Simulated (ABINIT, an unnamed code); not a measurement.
# KCl (Pm-3m): third-order response, part 2 of 3

Aim: Raman and infrared lines of KCl (Pm-3m).

ABINIT 10.8.3; DFT LDA, scalar-relativistic, plane waves, PseudoDojo norm-conserving pseudopotentials.

So far. Step 5 (Linear response at Γ): The acoustic modes at Γ come out as far as 0.8 cm⁻¹ from zero, where they should vanish, a small numerical error; the Born charges miss their sum rule by 0.0044 e, which is good. The relaxed cell has a = 3.635 Å (conventional setting).

### 6. Zone-centre analysis

anaddb reads the merged derivatives, imposes the acoustic sum rule and charge neutrality, and adds the LO-TO term along chosen directions.

Input file anaddb.abi:

```
ddb_filepath "gamma_DDB"
output_file "anaddb.abo"
outdata_prefix "anaddb"
asr 1
chneut 1
enunit 2
eivec 1
nph1l 1
qph1l 0.0 0.0 0.0 1.0
dieflag 1
nph2l 3
qph2l 
    1.0 0.0 0.0 0.0
    0.0 0.0 1.0 0.0
    1.0 1.0 1.0 0.0
nlflag 1
ramansr 1
alphon 1
prtmbm 1
```

Input file mrgddb.in:

```
gamma_DDB
merged
3
dfpt_gammao_DS2_DDB
dfpt_gammao_DS3_DDB
gso_DDB
```

The run is started by

```bash
mrgddb < mrgddb.in > mrgddb.log
OMP_NUM_THREADS=1 anaddb anaddb.abi > anaddb.log
```

anaddb.abo, the main output file:

```text
[banners, grids, parts of the stress and lines that vanish by symmetry left out]
-outvars_anaddb: echo values of input variables ----------------------

 Flags :
[...]
Dielectric Tensor and Effective Charges
[...]
Effective charge tensors after
[...]
1          1       -0.000000000       -0.000000000       -0.000000000
[...]
1          2       -0.000000000       -0.000000000       -0.000000000
[...]
1          3       -0.000000000       -0.000000000       -0.000000000
[...]
2          1       -0.000000000       -0.000000000       -0.000000000
[...]
2          2       -0.000000000       -0.000000000       -0.000000000
[...]
2          3       -0.000000000       -0.000000000       -0.000000000
[...]
Phonon wavevector (reduced coordinates) :  0.00000  0.00000  0.00000
 Phonon energies in Hartree :
[...]
Phonon energies in meV     :
-  0.000000E+00  0.000000E+00  0.000000E+00  1.689403E+01  1.689403E+01
-  1.689403E+01
 Phonon frequencies in cm-1    :
-  0.000000E+00  0.000000E+00  0.000000E+00  1.362595E+02  1.362595E+02
-  1.362595E+02
 Phonon frequencies in Thz     :
-  0.000000E+00  0.000000E+00  0.000000E+00  4.084958E+00  4.084958E+00
-  4.084958E+00
 Phonon energies in Kelvin  :
-  0.000000E+00  0.000000E+00  0.000000E+00  1.960471E+02  1.960471E+02
-  1.960471E+02
[...]
-  1  0.00000000E+00  0.00000000E+00  2.71264556E-03
-     0.00000000E+00  0.00000000E+00  0.00000000E+00
-  2  0.00000000E+00  0.00000000E+00  2.71264768E-03
-     0.00000000E+00  0.00000000E+00  0.00000000E+00
[...]
-  1  0.00000000E+00 -2.71264556E-03  0.00000000E+00
-     0.00000000E+00  0.00000000E+00  0.00000000E+00
-  2  0.00000000E+00 -2.71264768E-03  0.00000000E+00
-     0.00000000E+00  0.00000000E+00  0.00000000E+00
[...]
-  1  2.71264556E-03  0.00000000E+00  0.00000000E+00
-     0.00000000E+00  0.00000000E+00  0.00000000E+00
-  2  2.71264768E-03  0.00000000E+00  0.00000000E+00
-     0.00000000E+00  0.00000000E+00  0.00000000E+00
[...]
-  1  0.00000000E+00  0.00000000E+00  2.58308746E-03
-     0.00000000E+00  0.00000000E+00  0.00000000E+00
-  2  0.00000000E+00  0.00000000E+00 -2.84870403E-03
-     0.00000000E+00  0.00000000E+00  0.00000000E+00
[...]
-  1  0.00000000E+00 -2.58308746E-03  0.00000000E+00
-     0.00000000E+00  0.00000000E+00  0.00000000E+00
-  2  0.00000000E+00  2.84870403E-03  0.00000000E+00
-     0.00000000E+00  0.00000000E+00  0.00000000E+00
[...]
-  1  2.58308746E-03  0.00000000E+00  0.00000000E+00
-     0.00000000E+00  0.00000000E+00  0.00000000E+00
-  2 -2.84870403E-03  0.00000000E+00  0.00000000E+00
-     0.00000000E+00  0.00000000E+00  0.00000000E+00
[...]
-     1         -0.000000    -0.000000    -0.000001     0.000001
-     2          0.000000     0.000001    -0.000000     0.000001
-     3         -0.000001    -0.000000     0.000000     0.000001
-     4          0.000000     0.000000     1.676119     1.676119
-     5         -0.000000    -1.676119     0.000000     1.676119
-     6          1.676119     0.000000     0.000000     1.676119
[...]
-   1     Real    0.0000E+00  0.0000E+00  0.0000E+00  0.0000E+00  0.0000E+00  0.0000E+00  0.0000E+00
[...]
-   2     Real    0.0000E+00  0.0000E+00  0.0000E+00  0.0000E+00  0.0000E+00  0.0000E+00  0.0000E+00
[...]
-   3     Real    0.0000E+00  0.0000E+00  0.0000E+00  0.0000E+00  0.0000E+00  0.0000E+00  0.0000E+00
[...]
-   4     Real    0.0000E+00  0.0000E+00  4.1544E-05  0.0000E+00  0.0000E+00  0.0000E+00  4.1544E-05
[...]
-   5     Real    0.0000E+00  4.1544E-05  0.0000E+00  0.0000E+00  0.0000E+00  0.0000E+00  4.1544E-05
[...]
-   6     Real    4.1544E-05  0.0000E+00  0.0000E+00  0.0000E+00  0.0000E+00  0.0000E+00  4.1544E-05
[...]
-         0.000000000       0.000000000       0.000000000
-         0.000000000       0.000000000       0.000000000
[...]
Phonon at Gamma, with non-analyticity in the
[...]
Phonon energies in Hartree :
[...]
Phonon energies in meV     :
-  0.000000E+00  0.000000E+00  0.000000E+00  1.689403E+01  1.689403E+01
-  2.656915E+01
 Phonon frequencies in cm-1    :
-  0.000000E+00  0.000000E+00  0.000000E+00  1.362595E+02  1.362595E+02
-  2.142947E+02
 Phonon frequencies in Thz     :
-  0.000000E+00  0.000000E+00  0.000000E+00  4.084958E+00  4.084958E+00
-  6.424393E+00
 Phonon energies in Kelvin  :
-  0.000000E+00  0.000000E+00  0.000000E+00  1.960471E+02  1.960471E+02
-  3.083222E+02
[...]
-  1  0.00000000E+00  0.00000000E+00  2.71264556E-03
[...]
-  2  0.00000000E+00  0.00000000E+00  2.71264768E-03
[...]
Phonon at Gamma, with non-analyticity in the
[...]
Phonon energies in Hartree :
[...]
Phonon energies in meV     :
-  0.000000E+00  0.000000E+00  0.000000E+00  1.689403E+01  1.689403E+01
-  2.656915E+01
 Phonon frequencies in cm-1    :
-  0.000000E+00  0.000000E+00  0.000000E+00  1.362595E+02  1.362595E+02
-  2.142947E+02
 Phonon frequencies in Thz     :
-  0.000000E+00  0.000000E+00  0.000000E+00  4.084958E+00  4.084958E+00
-  6.424393E+00
 Phonon energies in Kelvin  :
-  0.000000E+00  0.000000E+00  0.000000E+00  1.960471E+02  1.960471E+02
-  3.083222E+02
[...]
Phonon at Gamma, with non-analyticity in the
[...]
Phonon energies in Hartree :
[...]
Phonon energies in meV     :
-  0.000000E+00  0.000000E+00  0.000000E+00  1.689403E+01  1.689403E+01
-  2.656915E+01
 Phonon frequencies in cm-1    :
-  0.000000E+00  0.000000E+00  0.000000E+00  1.362595E+02  1.362595E+02
-  2.142947E+02
 Phonon frequencies in Thz     :
-  0.000000E+00  0.000000E+00  0.000000E+00  4.084958E+00  4.084958E+00
-  6.424393E+00
 Phonon energies in Kelvin  :
-  0.000000E+00  0.000000E+00  0.000000E+00  1.960471E+02  1.960471E+02
-  3.083222E+02
[...]
-  1  5.79999969E-06 -2.71258452E-03 -1.72801627E-05
[...]
-  2  5.80042692E-06 -2.71258621E-03 -1.72797535E-05
[...]
-  1  2.71263614E-03  5.77283697E-06  4.34458783E-06
[...]
-  2  2.71263783E-03  5.77241898E-06  4.34416873E-06
[...]
-  1  2.93421826E-04  1.66204505E-03 -1.95546688E-03
[...]
-  2 -3.23594130E-04 -1.83295166E-03  2.15654579E-03
[...]
-  1  2.08857148E-03 -1.29839650E-03 -7.90174987E-04
[...]
-  2 -2.30333742E-03  1.43190945E-03  8.71427974E-04
[...]
-         0.000000000       0.000000000       0.000000000
-         0.000000000       0.000000000       0.000000000
[...]
-         0.000000000       0.000000000       0.000000000
-         0.000000000       0.000000000       0.000000000
-         0.000000000       0.000000000       0.000000000
[...]
-         0.000000000       0.000000000       0.000000000
-         0.000000000       0.000000000       0.000000000
-         0.000000000       0.000000000       0.000000000
[...]
Direction                     Dielectric constant
[...]
0.00000   0.00000   1.00000      7.01267649
   1.00000   1.00000   1.00000      7.01267649
-
```

This step gave:

```yaml
mean_static_dielectric_constant: 7.013
highest_mode_moved_by_the_lo_to_term: 214.3 cm⁻¹
```

No LO-TO term; unit eigenvectors of the mass-weighted matrix, from anaddb's displacements. The modes at Γ (shares of kinetic energy by element, %):

```
mode  frequency (cm⁻¹)  symmetry  K %  Cl %
   1               0.0  acoustic   52    48
   2               0.0  acoustic   52    48
   3               0.0  acoustic   52    48
   4             136.3       T1u   48    52
   5             136.3       T1u   48    52
   6             136.3       T1u   48    52
```

Displacements in mode 6 (136.3 cm⁻¹), the largest set to 1:
```
K1   0.91  0.00  0.00
Cl2 -1.00  0.00  0.00
```

Trace of the oscillator strength, degenerate modes summed. Lines of the infrared spectrum (strongest = 100):

| position (cm⁻¹) | lines merged | IR intensity, relative |
| --- | --- | --- |
| 136 | 3 | 100 |

Static dielectric tensor (ions relaxed, fixed cell):

```
7.01 0.00 0.00
0.00 7.01 0.00
0.00 0.00 7.01
```

The rule moves no optical mode by more than 0.1 cm⁻¹.

### 7. Sum rules set otherwise (asr 0)

Without the rule the raw error of the acoustic modes shows.

Edit anaddb.abi of step 6 so:

```diff
@@ -3,4 +3,4 @@
 outdata_prefix "anaddb"
-asr 1
-chneut 1
+asr 0
+chneut 0
 enunit 2
```

mrgddb.in is that of step 6.

anaddb.abo, the main output file:

```text
[banners, grids, parts of the stress and lines that vanish by symmetry left out]
-outvars_anaddb: echo values of input variables ----------------------

 Flags :
[...]
Dielectric Tensor and Effective Charges
[...]
Effective charge tensors after
[...]
1          1       -0.000000000       -0.000000000       -0.000000000
[...]
1          2       -0.000000000       -0.000000000       -0.000000000
[...]
1          3       -0.000000000       -0.000000000       -0.000000000
[...]
2          1       -0.000000000       -0.000000000       -0.000000000
[...]
2          2       -0.000000000       -0.000000000       -0.000000000
[...]
2          3       -0.000000000       -0.000000000       -0.000000000
[...]
Phonon wavevector (reduced coordinates) :  0.00000  0.00000  0.00000
 Phonon energies in Hartree :
[...]
Phonon energies in meV     :
-  1.026482E-01  1.026482E-01  1.026482E-01  1.689433E+01  1.689433E+01
-  1.689433E+01
 Phonon frequencies in cm-1    :
-  8.279133E-01  8.279134E-01  8.279135E-01  1.362620E+02  1.362620E+02
-  1.362620E+02
 Phonon frequencies in Thz     :
-  2.482022E-02  2.482022E-02  2.482022E-02  4.085031E+00  4.085031E+00
-  4.085031E+00
 Phonon energies in Kelvin  :
-  1.191183E+00  1.191183E+00  1.191183E+00  1.960506E+02  1.960506E+02
-  1.960506E+02
[...]
-  1  0.00000000E+00  0.00000000E+00  2.71261475E-03
-     0.00000000E+00  0.00000000E+00  0.00000000E+00
-  2  0.00000000E+00  0.00000000E+00  2.71268165E-03
-     0.00000000E+00  0.00000000E+00  0.00000000E+00
[...]
-  1  0.00000000E+00  2.71261475E-03  0.00000000E+00
-     0.00000000E+00  0.00000000E+00  0.00000000E+00
-  2  0.00000000E+00  2.71268165E-03  0.00000000E+00
-     0.00000000E+00  0.00000000E+00  0.00000000E+00
[...]
-  1  2.71261475E-03  0.00000000E+00  0.00000000E+00
-     0.00000000E+00  0.00000000E+00  0.00000000E+00
-  2  2.71268165E-03  0.00000000E+00  0.00000000E+00
-     0.00000000E+00  0.00000000E+00  0.00000000E+00
[...]
-  1  0.00000000E+00  0.00000000E+00 -2.58311981E-03
-     0.00000000E+00  0.00000000E+00  0.00000000E+00
-  2  0.00000000E+00  0.00000000E+00  2.84867168E-03
-     0.00000000E+00  0.00000000E+00  0.00000000E+00
[...]
-  1  0.00000000E+00  2.58311981E-03  0.00000000E+00
-     0.00000000E+00  0.00000000E+00  0.00000000E+00
-  2  0.00000000E+00 -2.84867168E-03  0.00000000E+00
-     0.00000000E+00  0.00000000E+00  0.00000000E+00
[...]
-  1  2.58311981E-03  0.00000000E+00  0.00000000E+00
-     0.00000000E+00  0.00000000E+00  0.00000000E+00
-  2 -2.84867168E-03  0.00000000E+00  0.00000000E+00
-     0.00000000E+00  0.00000000E+00  0.00000000E+00
[...]
-     1         -0.000000    -0.000000    -0.003119     0.003119
-     2         -0.000000    -0.003119     0.000000     0.003119
-     3         -0.003119    -0.000000     0.000000     0.003119
-     4         -0.000000    -0.000000    -1.676272     1.676272
-     5         -0.000000     1.676272    -0.000000     1.676272
-     6          1.676272     0.000000    -0.000000     1.676272
[...]
-   1     Real    0.0000E+00  0.0000E+00  1.4320E-10  0.0000E+00  0.0000E+00  0.0000E+00  1.4320E-10
[...]
-   2     Real    0.0000E+00  1.4320E-10  0.0000E+00  0.0000E+00  0.0000E+00  0.0000E+00  1.4320E-10
[...]
-   3     Real    1.4320E-10  0.0000E+00  0.0000E+00  0.0000E+00  0.0000E+00  0.0000E+00  1.4320E-10
[...]
-   4     Real    0.0000E+00  0.0000E+00  4.1551E-05  0.0000E+00  0.0000E+00  0.0000E+00  4.1551E-05
[...]
-   5     Real    0.0000E+00  4.1551E-05  0.0000E+00  0.0000E+00  0.0000E+00  0.0000E+00  4.1551E-05
[...]
-   6     Real    4.1551E-05  0.0000E+00  0.0000E+00  0.0000E+00  0.0000E+00  0.0000E+00  4.1551E-05
[...]
-         0.000000000       0.000000000       0.000000000
-         0.000000000       0.000000000       0.000000000
[...]
Phonon at Gamma, with non-analyticity in the
[...]
Phonon energies in Hartree :
[...]
Phonon energies in meV     :
-  1.026482E-01  1.026482E-01  1.054640E-01  1.689433E+01  1.689433E+01
-  2.657079E+01
 Phonon frequencies in cm-1    :
-  8.279133E-01  8.279134E-01  8.506242E-01  1.362620E+02  1.362620E+02
-  2.143079E+02
 Phonon frequencies in Thz     :
-  2.482022E-02  2.482022E-02  2.550107E-02  4.085031E+00  4.085031E+00
-  6.424788E+00
 Phonon energies in Kelvin  :
-  1.191183E+00  1.191183E+00  1.223858E+00  1.960506E+02  1.960506E+02
-  3.083412E+02
[...]
-  1  0.00000000E+00  0.00000000E+00  2.71261475E-03
[...]
-  2  0.00000000E+00  0.00000000E+00  2.71268165E-03
[...]
Phonon at Gamma, with non-analyticity in the
[...]
Phonon energies in Hartree :
[...]
Phonon energies in meV     :
-  1.026482E-01  1.026482E-01  1.054639E-01  1.689433E+01  1.689433E+01
-  2.657079E+01
 Phonon frequencies in cm-1    :
-  8.279134E-01  8.279135E-01  8.506240E-01  1.362620E+02  1.362620E+02
-  2.143079E+02
 Phonon frequencies in Thz     :
-  2.482022E-02  2.482022E-02  2.550107E-02  4.085031E+00  4.085031E+00
-  6.424788E+00
 Phonon energies in Kelvin  :
-  1.191183E+00  1.191183E+00  1.223858E+00  1.960506E+02  1.960506E+02
-  3.083412E+02
[...]
Phonon at Gamma, with non-analyticity in the
[...]
Phonon energies in Hartree :
[...]
Phonon energies in meV     :
-  1.026482E-01  1.026482E-01  1.054639E-01  1.689433E+01  1.689433E+01
-  2.657079E+01
 Phonon frequencies in cm-1    :
-  8.279133E-01  8.279135E-01  8.506241E-01  1.362620E+02  1.362620E+02
-  2.143079E+02
 Phonon frequencies in Thz     :
-  2.482022E-02  2.482022E-02  2.550107E-02  4.085031E+00  4.085031E+00
-  6.424788E+00
 Phonon energies in Kelvin  :
-  1.191183E+00  1.191183E+00  1.223858E+00  1.960506E+02  1.960506E+02
-  3.083412E+02
[...]
-  1  2.19856821E-03 -1.33133533E-03 -8.67250147E-04
[...]
-  2  2.19862245E-03 -1.33136815E-03 -8.67271524E-04
[...]
-  1  1.56778574E-03  1.56777488E-03  1.56777127E-03
[...]
-  2  1.56435601E-03  1.56434515E-03  1.56434153E-03
[...]
-  1  2.93415252E-04  1.66207224E-03 -1.95548749E-03
[...]
-  2 -3.23579152E-04 -1.83293787E-03  2.15651702E-03
[...]
-  1  2.08859908E-03 -1.29840460E-03 -7.90194480E-04
[...]
-  2 -2.30331285E-03  1.43188419E-03  8.71428660E-04
[...]
-         0.000000000       0.000000000       0.000000000
-         0.000000000       0.000000000       0.000000000
[...]
-         0.000000000       0.000000000       0.000000000
-         0.000000000       0.000000000       0.000000000
-         0.000000000       0.000000000       0.000000000
[...]
-         0.000000000       0.000000000       0.000000000
-         0.000000000       0.000000000       0.000000000
-         0.000000000       0.000000000       0.000000000
[...]
Direction                     Dielectric constant
[...]
0.00000   0.00000   1.00000      7.01328996
   1.00000   1.00000   1.00000      7.01328996
-
```

Zone-centre frequencies as printed; negative means imaginary. Modes:

```
mode  frequency (cm⁻¹)
   1              0.83
   2              0.83
   3              0.83
   4             136.3
   5             136.3
   6             136.3
```

(Continued in part 3 of 3.)

[Host names and launcher messages were left out of these logs when they were recorded.]

[Logs are printed without paths, hosts, clocks, repeated set-up lines and the standing remarks that a program may print on its own settings, such as how far it seeks lower states.]

[Hosts, paths, dates, database ids (printed as entryN), source tags and the programs' standing remarks are cut or masked in the printed files.]
